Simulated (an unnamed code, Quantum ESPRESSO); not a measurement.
# Calculated records

```
InTe (Fm-3m): electron–phonon coupling with Quantum ESPRESSO
1.0
     0.00000    3.08307    3.08307
     3.08307    0.00000    3.08307
     3.08307    3.08307    0.00000
In Te
1 1
Direct
  0.00000 0.00000 0.00000
  0.50000 0.50000 0.50000
# method: DFT PBEsol, scalar-relativistic, plane waves, PAW (and 1 further level or step)
# program: the unnamed code and Quantum ESPRESSO 7.5
# settings of one run: cutoff 420 eV, 4×4×4 k-mesh, Fermi-Dirac occupations, smearing width 0.1 eV, 8×8×8 scattering mesh, electron occupations off, 2×2×2 q-mesh
# notes: The crystal may be a metal at this level alone. The resistivity is not converged: the component that moves most changes by 45 % between the two finest meshes at 300 K. This may be a metal at this level alone: the functional, the spin order or a missing U can close a gap that the real material has. In the run quoted no mode is imaginary at the wavevectors of the 2×2×2 mesh; wavevectors off that mesh are interpolated. Only scattering by harmonic phonons counts; impurities, grain boundaries and thermal expansion are left out.
# run: PBEsol, q 2×2×2, k 4×4×4, scattering 8×8×8 (Fermi–Dirac smearing of 0.1 eV)
# coupling constant λ: 0.491
# log mean phonon energy ħω_log: 10.4 meV
# states at the Fermi level: 0.417 states/eV/spin/cell
# resistivity at 300 K: 16.2 μΩ cm
# Drude plasma energy: 6.31 eV
# resistivity times mean free path: 13.5 × 10⁻¹⁶ Ω m²
# Hall coefficient at 300 K: -31 × 10⁻¹¹ m³/C
# change between its two finest scattering meshes: λ 12 %, resistivity at 300 K 45 %
# time of that run: 12 s
# coupling λ by Gaussian sums at 0.2 eV, Quantum ESPRESSO, GBRV, cutoff 612 eV, q 2×2×2, k 6×6×6: 1.74
# coupling λ by Gaussian sums at 0.2 eV, Quantum ESPRESSO, GBRV, cutoff 476 eV, q 2×2×2, k 6×6×6: 1.74
# coupling λ by Gaussian sums at 0.2 eV, Quantum ESPRESSO, GBRV, cutoff 612 eV, q 2×2×2, k 8×8×8: 1.21
```

Wall times in the study that this comes from, which may hold more runs than are used here (PBEsol, InTe, 2 atoms), on shared hosts:

| program | run | k-mesh | cutoff | q-mesh | dense mesh | hardware | wall time |
| --- | --- | --- | --- | --- | --- | --- | --- |
| unnamed code | SCF | 6×6×6 | 420 eV | – | – | 4 threads of Arm Neoverse V1 | 1 s |
| unnamed code | cell relaxation | 8×8×8 | 420 eV | – | – | 4 threads of Arm Neoverse V1 | 2.4 s |
| unnamed code | DFPT phonons and electron-phonon coupling | 4×4×4 | 420 eV | 2×2×2 | 8×8×8 | 4 threads of Arm Neoverse V1 | 12 s |

Each time is that of one step. Some steps read the files of earlier runs, which need not all be listed here.

[Logs are printed without paths, hosts, clocks, repeated set-up lines and the standing remarks that a program may print on its own settings, such as how far it seeks lower states.]

[Hosts, paths, dates, database ids (printed as entryN), source tags and the programs' standing remarks are cut or masked in the printed files.]
